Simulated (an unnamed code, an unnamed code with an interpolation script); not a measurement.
Rows from a G0W0 calculation on CaCrO4 (Chromatite) (unnamed code; G0W0 on LDA, plane waves, PAW; PAW set soft_1; 4×4×4 mesh, 695 empty bands, screening to 150 eV, PAW set soft_1 files), in eV. Spin-orbit coupling is left out.

The database entry behind the starting cell is an old determination (1932), so it need not match the best structure at ambient conditions.

```
row  k  band  start       Σx  Σc at the solution      Vxc
  A  Γ    c3  7.084  -19.338              -5.280  -26.488
  B  Γ    v1  3.913  -25.444               4.068  -20.734
  C  Γ    v2  3.708  -25.323               4.055  -20.656
  D  Γ    c4  7.182  -19.408              -4.874  -26.118
  E  Γ    c2  6.564  -18.850              -5.446  -26.192
  F  Γ    c1  6.191  -17.480              -4.976  -24.287
```

**Question.** Give the quasiparticle energies and the shift of each level.

The quasiparticle equation reads E = start + Σx + Σc(E) − Vxc.

```
row  E (eV)  shift (eV)
  A   8.953      +1.870
  B   3.271      −0.642
  C   3.097      −0.612
  D   9.017      +1.835
  E   8.459      +1.895
  F   8.022      +1.831
```

The gap over the computed points goes from 2.28 eV to 4.75 eV.

Limits: not at the basis limit; no spin polarisation; d states lean on the start.

Cost of the run (unnamed code, G0W0, LDA, CaCrO4, 12 atoms, k-mesh 4×4×4, cutoff 420 eV, 695 empty bands, screening cutoff 150 eV, contour deformation): 30 min of wall time on 8 threads of AMD EPYC 7B13 (Zen 3), shared host.

[Paths, hosts, dates, memory and timing lines, banners, echoed tables and standing remarks are left out of the program output.]

[Logs are printed without paths, hosts, clocks, repeated set-up lines and the standing remarks that a program may print on its own settings, such as how far it seeks lower states.]

[Runs of the session that timed out or met a known fault of the program may be left out.]

[Hosts, paths, dates, database ids (printed as entryN), source tags and the programs' standing remarks are cut or masked in the printed files.]
